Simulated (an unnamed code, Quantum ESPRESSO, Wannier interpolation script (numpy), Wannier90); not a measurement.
**Spin Hall response of HfTc**

How well does HfTc turn a charge current into a spin current?

Method: PBE with U = 1 eV on Hf, plane waves, spinors with spin–orbit coupling; Wannier interpolation on the unnamed code's states.

This is a report of a sequence of runs, with most program output left out.

### 1. The starting structure

Symmetry: Pm-3m, No. 221, cubic system. The conventional cell has a = 3.270 Å, b = 3.270 Å, c = 3.270 Å, α = 90.00°, β = 90.00°, γ = 90.00°. Nearest to Hf lie 8 Tc at 2.83 Å. Nearest to Tc lie 8 Hf at 2.83 Å. Farther neighbours are not listed.

The cell is taken from the Crystallography Open Database. 

### 2. Self-consistent run

A spin Hall current needs spin–orbit coupling here, so the states are spinors from the start. The run fixes the density and the energy scale for the windows of the Wannier step. A path through the zone is solved too, as a test for the model.

File input.yaml:

```yaml
crystal:
  lattice:
    - [3.27, 0.0, 0.0]
    - [0.0, 3.27, 0.0]
    - [0.0, 0.0, 3.27]
  atoms:
    - { symbol: Hf, position: [0.0, 0.0, 0.0] }
    - { symbol: Tc, position: [0.5, 0.5, 0.5] }
kpoints:
  mp_grid: { grid: [7, 7, 7] }
  band_path:
    path:
      - [0.0, 0.0, 0.0]
      - [0.0, 0.5, 0.0]
      - [0.5, 0.5, 0.0]
      - [0.0, 0.0, 0.0]
      - [0.5, 0.5, 0.5]
      - [0.0, 0.5, 0.0]
    npoints: 15
scf:
  occupations: { method: fermi_dirac, width: 0.05 }
  n_extra_bands: 27
  max_iter: 120
  mixing: { algorithm: anderson, beta: 0.05 }
hamiltonian:
  xc: pbe
  hubbard: { sites: [{ species: Hf, l: d, u_eff: 1.0 }], double_counting: amf }
magnetization:
  noncollinear: true
  spin_orbit: true
output:
  write_bands: true
  eigenvalues: true
checkpoint:
  write: ck
```

Started as:

```sh
> dft run input.yaml --threads 2 --pin off --max-ram 6144MiB --backend cpu --events-out ev --progress --plain --runs-dir out
```

The job ended after 35 s (2 threads of Arm Neoverse V1, shared host; peak memory 0.72 GiB).

Numbers from this step:

```
Fermi energy : 21.28 eV
```

The run, held to time reversal, converged; its Fermi energy lies at 21.28 eV on this program's zero.

### 3. The Wannier set

Hall sums need up to millions of k-points, far too many to solve directly. Wannier functions carry the Hamiltonian from a coarse mesh to any point. States in the frozen window are kept exactly on the mesh, and the wide outer window gives the s and p orbitals states to project on.

Trial orbitals: Hf 6s, Hf 6p, Hf 5d, Tc 5s, Tc 5p and Tc 4d (36 spinor functions). The windows are counted from the Fermi energy of the run before: outer to 36.9 eV above it, frozen to 3.0 eV.

input.yaml, the sections that differ from step 2:

```yaml
kpoints:
  mp_grid: { grid: [7, 7, 7] }
checkpoint:
  read: ck
output:
  wannier:
    kmesh: [4, 4, 4]
    projections:
      - { species: Hf, l: s, shell: 6 }
      - { species: Hf, l: p, shell: 6 }
      - { species: Hf, l: d, shell: 5 }
      - { species: Tc, l: s, shell: 5 }
      - { species: Tc, l: p, shell: 5 }
      - { species: Tc, l: d, shell: 4 }
    seedname: w
    disentanglement: { window: [14.31, 58.22], frozen_window: [14.31, 24.28] }
# crystal, scf, hamiltonian, magnetization: as in step 2
```

It took 45 s on 2 threads; peak memory 0.9 GiB.

The run warns that some states missed the solver's threshold; the test on the path below shows whether that reached the model.

The run wrote the overlaps, projections and energies for the next step.

### 4. Berry-phase sums

The spin Berry curvature peaks sharply where spin–orbit coupling splits states near the Fermi energy, so the sum is repeated on finer meshes, and a temperature smooths the occupation step.

A script picks the subspace from the projections, lowers the spread by a short descent, and takes spin and orbital operators from the orthonormalised projections. Pairs of states closer than 0.02 eV are damped in the spin and orbital sums (the key broadening serves the optics alone). Meshes are rounded to multiples of the Wannier mesh, and the results are averaged over the point group, which imposes its zeros and equalities. The tops of the windows are set anew from the energies on the Wannier mesh. The key l_leaves_out drops the listed p shells from the orbital operator. 

File berry.in:

```
seed = w
model = projections
fermi_energy = 21.28226
temperature = 300
threads = 2
electrons = 11
meshes = 24 24 24  52 52 52  76 76 76
reduce_mesh = true
outer_window = 14.31 57.80
frozen_window = 14.31 24.28
subspace_iterations = 15
spread_steps = 150
start = atomic
l_leaves_out = 2 5  # p shells of the metals
broadening = 0.2
bands_file = bands.tsv
path = 0 0 0  0 0.5 0  0.5 0.5 0  0 0 0  0.5 0.5 0.5  0 0.5 0
check_window = 1.5
```

Started as:

```sh
> python berry.py berry.in
```

Wall time 70 s (2 threads); peak memory 0.44 GiB; 2.1 min of CPU time.

Counting electrons on the dense mesh moves the Fermi energy by +81 meV from the typed one; the mesh and smearing of the self-consistent run and the miss of the model all enter. All sums of the script use the moved value.

The model follows the run's bands within 1.5 eV of the Fermi energy to 30 meV r.m.s. and 116 meV at worst, inside the 50 and 400 meV that were set as limits.

Wannier model against the run's bands. The electronic bands at the labelled points (eV, zero at the Fermi level of the self-consistent run; # counts the bands kept):

```
          point     #7     #8     #9    #10    #11    #12   #13   #14
              Γ  -0.23  -0.23  -0.23  -0.23  -0.02  -0.02  3.77  3.77
0.53 of the way  -0.37  -0.37  -0.21  -0.21   0.29   0.29  1.79  1.79
              X  -0.40  -0.40  -0.17  -0.17   0.06   0.06  0.76  0.76
0.47 of the way  -1.06  -1.06  -0.88  -0.88  -0.16  -0.16  2.08  2.08
              M  -1.85  -1.85   1.75   1.75   1.80   1.80  2.29  2.29
0.47 of the way  -1.16  -1.16  -0.60  -0.60  -0.11  -0.11  2.14  2.14
              Γ  -0.23  -0.23  -0.23  -0.23  -0.02  -0.02  3.77  3.77
0.47 of the way  -1.34  -1.34  -1.25  -1.25  -1.19  -1.19  3.34  3.34
              R  -0.81  -0.81  -0.74  -0.74  -0.74  -0.74  1.89  1.89
0.53 of the way  -1.63  -1.63  -0.99  -0.99  -0.19  -0.19  2.31  2.31
              X  -0.40  -0.40  -0.17  -0.17   0.06   0.06  0.76  0.76
```

The same for DFT:

```
point     #7     #8     #9    #10    #11    #12   #13   #14
    Γ  -0.23  -0.23  -0.23  -0.23  -0.02  -0.02  3.44  3.44
    X  -0.40  -0.40  -0.17  -0.17   0.06   0.06  0.76  0.76
    M  -1.85  -1.85   1.75   1.75   1.80   1.80  2.29  2.29
    Γ  -0.23  -0.23  -0.23  -0.23  -0.02  -0.02  3.44  3.44
    R  -0.81  -0.81  -0.74  -0.74  -0.74  -0.74  1.89  1.89
    X  -0.40  -0.40  -0.17  -0.17   0.06   0.06  0.76  0.76
```

On the meshes from coarse to fine the spin Hall component z:xy at 300 K reads -32, -33 and -33 (hbar/e) S/cm. The last step changes it by under 1 %, so at the Fermi energy the sum has settled for this model.

T = 300 K, mesh [76, 76, 76]. Spin Hall conductivity, z:xy = x:yz = y:zx against shift of the Fermi energy, zero at the neutral filling:

```
shift of the Fermi energy (eV)  spin Hall conductivity, z:xy = x:yz = y:zx ((hbar/e) S/cm)
                         -1.50                                                       -63.1
                         -1.40                                                        -138
                         -1.35                                                        -232
                         -1.25                                                        -392
                         -1.20                                                        -423
                         -1.10                                                        -564
                         -1.00                                                        -551
                         -0.95                                                        -406
                         -0.85                                                        95.8
                         -0.75                                                         574
                         -0.70                                                         658
                         -0.60                                                         761
                         -0.55                                                         743
                         -0.45                                                         434
                         -0.35                                                        65.9
                         -0.30                                                       -21.1
                         -0.20                                                       -76.9
                         -0.10                                                       -79.3
                         -0.05                                                       -57.2
                          0.00                                                       -32.8
                          0.05                                                       -14.3
                          0.10                                                         0.5
                          0.20                                                        29.6
                          0.30                                                        60.3
                          0.35                                                        73.9
                          0.45                                                         109
                          0.55                                                         114
                          0.60                                                         106
                          0.70                                                         100
                          0.75                                                         100
                          0.85                                                         103
                          0.95                                                         108
                          1.00                                                         110
                          1.10                                                         116
                          1.20                                                         122
                          1.25                                                         126
                          1.35                                                         137
                          1.40                                                         144
                          1.50                                                         164
```

The orbital current is built from atom-centred L of d and f shells and p of p-block atoms; its size, and at times its sign, hang on that choice and on the model.

T = 300 K, mesh [76, 76, 76]. Table of orbital Hall conductivity, z:xy = x:yz = y:zx by shift of the Fermi energy, zero at the neutral filling:

shift of the Fermi energy (eV), orbital Hall conductivity, z:xy = x:yz = y:zx ((hbar/e) S/cm) and a bar from the least value:
```
    -1.50       3311 ##############################
    -1.40       3289 #############################
    -1.30       3158 ##########################
    -1.20       3028 #######################
    -1.10       2867 ###################
    -1.00       2616 #############
    -0.90       2203 ###
    -0.80       2088 
    -0.65       2478 ##########
    -0.55       2682 ###############
    -0.45       2703 ###############
    -0.35       2724 ################
    -0.25       2700 ###############
    -0.15       2672 ##############
    -0.05       2644 ##############
     0.00       2640 ##############
     0.05       2640 ##############
     0.15       2632 #############
     0.25       2591 ############
     0.35       2587 ############
     0.45       2635 #############
     0.55       2652 ##############
     0.65       2693 ###############
     0.80       2786 #################
     0.90       2849 ###################
     1.00       2912 ####################
     1.10       2974 ######################
     1.20       3037 #######################
     1.30       3100 #########################
     1.40       3165 ##########################
     1.50       3233 ############################
```

### 5. A changed input

One choice of the model is changed to see whether the results hang on it: a long subspace iteration.

Edit berry.in of step 4 so:

```diff
@@ -6,3 +6,3 @@
 electrons = 11
-meshes = 24 24 24  52 52 52  76 76 76
+meshes = 24 24 24  52 52 52
 reduce_mesh = true
@@ -10,3 +10,2 @@
 frozen_window = 14.31 24.28
-subspace_iterations = 15
 spread_steps = 150
@@ -15,2 +14,3 @@
 broadening = 0.2
+subspace_iterations = 120
 bands_file = bands.tsv
```

Started as:

```sh
> python berry.py berry.in
```

It took 52 s on 2 threads; peak memory 0.46 GiB; 82 s of CPU time.

Read from the output:

| Quantity | Value |
| --- | --- |
| gauge-invariant spread | 35.41 Å² |
| miss along the path near the Fermi energy, r.m.s. | 0.03102 eV |
| miss along the path near the Fermi energy, largest | 0.1190 eV |
| total spread | 42.54 Å² |

On the same mesh the spin Hall value goes from -32.8 to -32 (hbar/e) S/cm, a change of 2.4 %, so on this mesh it hardly hangs on this choice.

### 6. A changed input

One choice of the model is changed to see whether the results hang on it: neither subspace iterations nor spread descent (projections alone).

Edit berry.in of step 5 so:

```diff
@@ -10,3 +10,2 @@
 frozen_window = 14.31 24.28
-spread_steps = 150
 start = atomic
@@ -14,3 +13,4 @@
 broadening = 0.2
-subspace_iterations = 120
+spread_steps = 0
+subspace_iterations = 0
 bands_file = bands.tsv
```

Started as:

```sh
> python berry.py berry.in
```

It took 30 s on 2 threads; peak memory 0.36 GiB.

Numbers from this step:

| Property | Result |
| --- | --- |
| gauge-invariant spread | 39.31 Å² |
| miss along the path near the Fermi energy, r.m.s. | 0.06774 eV |
| miss along the path near the Fermi energy, largest | 0.6504 eV |
| total spread | 70.17 Å² |

The miss along the path goes from 30 to 68 meV r.m.s. That is beyond the limits, so its sums don't count.

### 7. Size in conductance quanta

The volume an atom is 17.48 Å³, and its cube root, d = 2.60 Å, serves as a length scale. One conductance quantum over that length gives (e²/h)/d = 3.874×10⁻⁵ S / 2.60×10⁻⁸ cm = 1490 S/cm. The computed -33 (ħ/e) × S/cm is -0.02 of that. For a sample with a resistivity of 50 μΩ cm (σ = 2×10⁴ S/cm, a value assumed for the example) the spin Hall angle, θ = (2e/ħ) σ_s/σ, would be 2 × -33/20000 = -0.33 %; authors who leave out the factor 2 quote half of that.

### 8. What came out

* spin Hall conductivity z:xy (spin:current,field) at 300 K: -33 (hbar/e) S/cm
* orbital Hall conductivity z:xy at 300 K, atom-centred L of d and f shells and p of p-block atoms: 2640 (hbar/e) S/cm
* Wannier functions: 36, miss along the path 30 meV r.m.s. near the Fermi energy

What this shows: The spin Hall conductivity z:xy is -33 (hbar/e) S/cm, a small value. Within ±1.0 eV this spin Hall component is largest in size, about 761, with the Fermi energy shifted by -0.60 eV, and it changes sign in that range; away from zero shift the mesh wasn't checked. Only the intrinsic part is computed; wherever there are carriers, scattering adds side-jump and skew parts of either sign.

[Logs and program files are shortened in this print: banners, set-up blocks, solver, clock and traceback lines can be left out without a mark of their own.]

[Logs are printed without paths, hosts, clocks, repeated set-up lines and the standing remarks that a program may print on its own settings, such as how far it seeks lower states.]

[Hosts, paths, dates, database ids (printed as entryN), source tags and the programs' standing remarks are cut or masked in the printed files.]

[Where a cell is said to come from a database of computed structures, the database is the Materials Project.]

[Lattice constants of own cells that a recipe calls measured were typed without a cited source.]

[This study's Quantum ESPRESSO runs used version 7.5.]
